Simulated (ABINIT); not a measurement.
# AlP (F-43m): one start, several treatments of the self-energy, part 2 of 2

Aim: compare treatments of exchange, screening and correlation for the gap of AlP (F-43m).

ABINIT 10.8.3; PBE and many-body steps on it, plane waves. Known limits of the many-body steps: not at the basis limit.

So far. Step 4 (G0W0, Godby-Needs plasmon pole): The gap on the mesh goes from 1.59 eV to 2.43 eV, a correction of +0.84 eV. Step 5 (G0W0, Hybertsen-Louie plasmon pole): Against G0W0 in ABINIT (6×6×6 mesh, 350 bands, screening to 304.8 eV, Godby-Needs plasmon pole), the gap moves by +0.139 eV.

### Step 6. G0W0, von der Linden-Horsch plasmon pole

Level of this step: G0W0 on PBE, plane waves, norm-conserving pseudopotentials (ABINIT).

Input file run.abi:

```
acell 3*1.0 Angstrom
rprim 
  -0.000000000000 2.736483713000 2.736483713000
  2.736483713000 -0.000000000000 2.736483713000
  2.736483713000 2.736483713000 -0.000000000000
ntypat 2
znucl 13 15
natom 2
typat 1 2
xred 
  0.000000000000 0.000000000000 0.000000000000
  0.750000000000 0.750000000000 0.750000000000
pp_dirpath "pseudos"
pseudos "Al.upf, P.upf"
ecut 18
ngkpt 6 6 6
nshiftk 1
shiftk 0 0 0
kptopt 1
chksymbreak 0
istwfk *1
occopt 1
irdwfk 1
optdriver 4
nband 350
gwcalctyp 0
ecutsigx 18
symsigma 1
nkptgw 2
kptgw 
  0.0000000000 0.0000000000 0.0000000000
  0.5000000000 0.5000000000 0.0000000000
bdgw 
  2 8
  3 6
ecuteps 11.2
irdscr 1
ppmodel 3
indata_prefix "in"
outdata_prefix "out"
tmpdata_prefix "tmp"
```

Run with:

```
OMP_NUM_THREADS=1 mpirun -n 4 abinit run.abi > log
```

The log of the run:

```text
.Version 10.8.3 of ABINIT. v10.8.2 released Aug 2026.

 Symmetries : space group F-4 3 m (#216); Bravais cF (face-center cubic)
[... echo of the input left out ...]
== DATASET  1 ==================================================================
-   mpi_nproc: 4, omp_nthreads: 1 (-1 if OMP is not activated)

--- !DatasetInfo
iteration_state: {dtset: 1, }
dimensions: {natom: 2, nkpt: 16, mband: 350, nsppol: 1, nspinor: 1, nspden: 1, mpw: 1018, }
cutoff_energies: {ecut:  18.0, pawecutdg:  -1.0, }
[...]
Band     E0 <VxcDFT>   SigX SigC(E0)      Z dSigC/dE  Sig(E)    E-E0       E
[...]
5   5.362  -8.272  -4.607  -4.077   0.821  -0.218  -8.610  -0.338   5.024
        6   6.246  -8.990  -5.063  -4.201   0.817  -0.224  -9.214  -0.224   6.022

== END DATASET(S) ==============================================================
================================================================================

 -outvars: echo values of variables after computation  --------
           etotal      0.0000000000E+00
            nband         350
             nkpt          16
          spgroup         216
 [... the other variables as echoed above ...]

 Calculation completed.
```

It took 77 s on 4 MPI ranks of Arm Neoverse V2, shared host; peak memory 2.3 GiB; 5.1 min of CPU time.

Numbers from this step:

```yaml
g0w0_gap_on_the_points_computed: 2.429 eV
starting_gap_on_the_mesh: 1.587 eV
k_of_the_valence_top: 0, 0, 0
k_of_the_conduction_bottom: 0.5, 0.5, 0
least_direct_g0w0_gap_on_the_computed_points: 4.168 eV
```

Against G0W0 in ABINIT (6×6×6 mesh, 350 bands, screening to 304.8 eV, Godby-Needs plasmon pole), the gap moves by +0.000 eV.

### Step 7. G0W0, Engel-Farid plasmon pole

Edit run.abi of step 6 so:

```diff
@@ -37,3 +37,3 @@
 irdscr 1
-ppmodel 3
+ppmodel 4
 indata_prefix "in"
```

The log of the run:

```text
.Version 10.8.3 of ABINIT. v10.8.2 released Aug 2026.

 Symmetries : space group F-4 3 m (#216); Bravais cF (face-center cubic)
[... echo of the input left out ...]
== DATASET  1 ==================================================================
-   mpi_nproc: 4, omp_nthreads: 1 (-1 if OMP is not activated)

--- !DatasetInfo
iteration_state: {dtset: 1, }
dimensions: {natom: 2, nkpt: 16, mband: 350, nsppol: 1, nspinor: 1, nspden: 1, mpw: 1018, }
cutoff_energies: {ecut:  18.0, pawecutdg:  -1.0, }
[...]
Band     E0 <VxcDFT>   SigX SigC(E0)      Z dSigC/dE  Sig(E)    E-E0       E
[...]
5   5.362  -8.272  -4.607  -3.892   0.803  -0.245  -8.454  -0.182   5.180
        6   6.246  -8.990  -5.063  -4.035   0.799  -0.252  -9.077  -0.087   6.159

== END DATASET(S) ==============================================================
================================================================================

 -outvars: echo values of variables after computation  --------
           etotal      0.0000000000E+00
            nband         350
             nkpt          16
          spgroup         216
 [... the other variables as echoed above ...]

 Calculation completed.
```

Elapsed: 77 s, on 4 MPI ranks; peak memory 2.4 GiB.

This step gave:

| Quantity | Value |
| --- | --- |
| G0W0 gap on the points computed | 2.568 eV |
| starting gap on the mesh | 1.587 eV |
| k of the valence top | 0, 0, 0 |
| k of the conduction bottom | 0.5, 0.5, 0 |
| least direct G0W0 gap on the computed points | 4.207 eV |

Against G0W0 in ABINIT (6×6×6 mesh, 350 bands, screening to 304.8 eV, Godby-Needs plasmon pole), the gap moves by +0.139 eV.

### Step 8. One-shot Hartree-Fock

This step: one-shot Hartree-Fock on PBE, plane waves, norm-conserving pseudopotentials.

Edit run.abi of step 7 so:

```diff
@@ -24,4 +24,4 @@
 optdriver 4
-nband 350
-gwcalctyp 0
+nband 8
+gwcalctyp 5
 ecutsigx 18
@@ -35,5 +35,4 @@
   3 6
-ecuteps 11.2
-irdscr 1
-ppmodel 4
+ixc_sigma 40
+fftgw 31
 indata_prefix "in"
```

The log of the run:

```text
.Version 10.8.3 of ABINIT. v10.8.2 released Aug 2026.

 Symmetries : space group F-4 3 m (#216); Bravais cF (face-center cubic)
[... echo of the input left out ...]
== DATASET  1 ==================================================================
-   mpi_nproc: 4, omp_nthreads: 1 (-1 if OMP is not activated)

--- !DatasetInfo
iteration_state: {dtset: 1, }
dimensions: {natom: 2, nkpt: 16, mband: 8, nsppol: 1, nspinor: 1, nspden: 1, mpw: 1018, }
cutoff_energies: {ecut:  18.0, pawecutdg:  -1.0, }
[...]
Band     E0 <VxcDFT>   SigX SigC(E0)      Z dSigC/dE  Sig(E)    E-E0       E
[...]
5   5.362  -8.272  -4.607   0.000   1.000   0.000  -4.607   3.665   9.027
        6   6.246  -8.990  -5.063   0.000   1.000   0.000  -5.063   3.926  10.172

== END DATASET(S) ==============================================================
================================================================================

 -outvars: echo values of variables after computation  --------
           etotal      0.0000000000E+00
            nband           8
             nkpt          16
          spgroup         216
 [... the other variables as echoed above ...]

 Calculation completed.
```

It took 1.9 s on 4 MPI ranks; peak memory 0.09 GiB; 7.2 s of CPU time.

This step gave:

- quasiparticle gap on the points computed: 7.415 eV
- starting gap on the mesh: 1.587 eV
- k of the valence top: 0, 0, 0
- k of the conduction bottom: 0.5, 0.5, 0
- least direct quasiparticle gap on the computed points: 9.766 eV

Against G0W0 in ABINIT (6×6×6 mesh, 350 bands, screening to 304.8 eV, Godby-Needs plasmon pole), the gap moves by +4.986 eV.

### Step 9. The runs together

Times are wall times on 4 MPI ranks of Arm Neoverse V2, shared host, good to a factor of about two. A run's time includes the screening step that it read.

```csv
run,mesh,bands,screening cutoff (eV),DFT gap (eV),gap on the mesh (eV),direct (eV),ε∞ used,time
"G0W0, Godby-Needs plasmon pole",6×6×6,350,304.8,1.587,2.429,4.135,8.33,10 min
"G0W0, Hybertsen-Louie plasmon pole",6×6×6,350,304.8,1.587,2.568,4.222,8.33,9.8 min
"G0W0, von der Linden-Horsch plasmon pole",6×6×6,350,304.8,1.587,2.429,4.168,8.33,7.7 min
"G0W0, Engel-Farid plasmon pole",6×6×6,350,304.8,1.587,2.568,4.207,8.33,7.7 min
one-shot Hartree-Fock,6×6×6,-,-,1.587,7.415,9.766,-,1.9 s
```

### Step 10. Summary of results

```
G0W0, Godby-Needs plasmon pole           : 2.429 eV
G0W0, Hybertsen-Louie plasmon pole       : 2.568 eV
G0W0, von der Linden-Horsch plasmon pole : 2.429 eV
G0W0, Engel-Farid plasmon pole           : 2.568 eV
one-shot Hartree-Fock                    : 7.415 eV
known limits                             : not at the basis limit
```

G0W0, Hybertsen-Louie plasmon pole: +0.139 eV against G0W0, Godby-Needs plasmon pole. G0W0, von der Linden-Horsch plasmon pole: no change against G0W0, Godby-Needs plasmon pole. G0W0, Engel-Farid plasmon pole: +0.139 eV against G0W0, Godby-Needs plasmon pole. One-shot Hartree-Fock: +4.986 eV against G0W0, Godby-Needs plasmon pole. Bare exchange alone opens the gap to 7.41 eV; against G0W0, correlation takes back 4.99 eV. Bands and cutoff are finite, so the gap is not at the basis limit. The miss can reach some tenths of an eV and take either sign; the mesh is an error of its own. In the G0W0 runs levels were corrected at 2 k points alone, so a gap called «on the mesh» is the least over those, and an edge elsewhere would be missed.

[Paths, hosts, dates, memory and timing lines, banners, echoed tables and standing remarks are left out of the program output.]

[Logs are printed without paths, hosts, clocks, repeated set-up lines and the standing remarks that a program may print on its own settings, such as how far it seeks lower states.]

[Runs of the session that timed out or met a known fault of the program may be left out.]

[Hosts, paths, dates, database ids (printed as entryN), source tags and the programs' standing remarks are cut or masked in the printed files.]

[G0W0 gaps are taken among the corrected bands and points alone; a level outside them can change the order at an edge.]

[Where the unnamed code stands beside ABINIT at settings called matched, ABINIT's density can come from a denser mesh and the files from another edition; pairs whose starting gaps differed by over 0.03 eV were left out, so agreement reads better than it is.]
